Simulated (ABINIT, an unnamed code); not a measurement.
## ScGa3: heat capacity C_V against temperature, fitted and tested on a withheld row

System: ScGa3, 1 Sc and 3 Ga in the cell, space group Pm-3m. Cell as run: a = 4.054, b = 4.054, c = 4.054 Å, angles 90.0, 90.0, 90.0°, 4 atoms.

Method: DFT PBEsol, scalar-relativistic, plane waves, PseudoDojo norm-conserving pseudopotentials (ABINIT 10.8.3). Settings shared by all rows: cutoff 36 Ha, 6×6×6 k-mesh, nonlocal form Legendre, Gaussian occupations, smearing width 0.01 Ha, 2×2×2 q-mesh, DOS mesh 11×11×11. The base run prints -1.8 GPa, mostly the error of a finite basis; the relaxation, with a smoothed and higher cutoff, had brought the cell to rest. An error of this size shows a cutoff that is short for these files. λ is 0.51 by tetrahedra on the dense mesh and 0.45 by the unnamed code's sums without a broadening; neither is converged in the meshes. These are harmonic frequencies at zero temperature: anharmonic shifts and linewidths and thermal expansion are left out. The cutoff lies under the value recommended for these files.

Harmonic thermodynamic functions per atom, summed over the density of states scaled to three modes an atom; melting is ignored.

Computed values, one withheld:

```csv
temperature (K),heat capacity C_V (J/mol-atom/K)
0,0.00
50,7.62
100,16.82
200,22.34
300,?
400,24.24
500,24.49
600,24.63
700,24.71
800,24.76
900,24.80
1000,24.83
```

What heat capacity C_V should the row at temperature = 300 K hold? Fit a suitable law to the other rows.

**Law.** At high temperature the harmonic heat capacity approaches 3R as C_V = 3R (1 − Θ²/20T² + b/T⁴), a parabola in 1/T², with Θ the second-moment Debye temperature. Only rows above 0.85 × 3R are used. In symbols, C_V = c0 + c1 w + c2 w², w = 10⁴/T², with heat capacity C_V in J/mol-atom/K.

**Fit.** Least squares on 8 rows gives c0 = 24.9424, c1 = -11.4918 and c2 = 4.3282.

```
temperature (K)         w  computed     fit  computed − fit
            200      0.25     22.34  22.340           0.000
            400    0.0625     24.24  24.241          -0.001
            500      0.04     24.49  24.490           0.000
            600  0.027778     24.63  24.627           0.003
            700  0.020408     24.71  24.710           0.000
            800  0.015625     24.76  24.764          -0.004
            900  0.012346     24.80  24.801          -0.001
           1000      0.01     24.83  24.828           0.002
```

The intercept, 24.94, stands against 3R = 24.94 J/(mol K). From the linear term, Θ = √(−20 × 10⁴ c1 / c0) = 304 K.

**Prediction.** At temperature = 300 K, w = 0.11111, so the law predicts 23.719 J/mol-atom/K. The computed value is 23.72 J/mol-atom/K, within one unit of its last digit of the prediction. The row lies between fitted rows, so this is an interpolation. The miss is of the size of the rounding of the printed values.

Wall times in the study that this comes from, which may hold more runs than are used here (ABINIT, PBEsol, ScGa3, 4 atoms, k-mesh 6×6×6, cutoff 36 Ha), on shared hosts:

| run | q-mesh | hardware | wall time |
| --- | --- | --- | --- |
| single point | – | 16 MPI ranks of Arm Neoverse V2 | 18 s |
| phonons by linear response | 2×2×2 | 16 MPI ranks of Arm Neoverse V2 | 19 min |
| phonon density of states | 2×2×2 | 1 thread of Arm Neoverse V2 | 0.61 s |

Each time is that of one step. Some steps read the files of earlier runs, which need not all be listed here.

[Host names and launcher messages were left out of these logs when they were recorded.]

[Logs are printed without paths, hosts, clocks, repeated set-up lines and the standing remarks that a program may print on its own settings, such as how far it seeks lower states.]

[Hosts, paths, dates, database ids (printed as entryN), source tags and the programs' standing remarks are cut or masked in the printed files.]
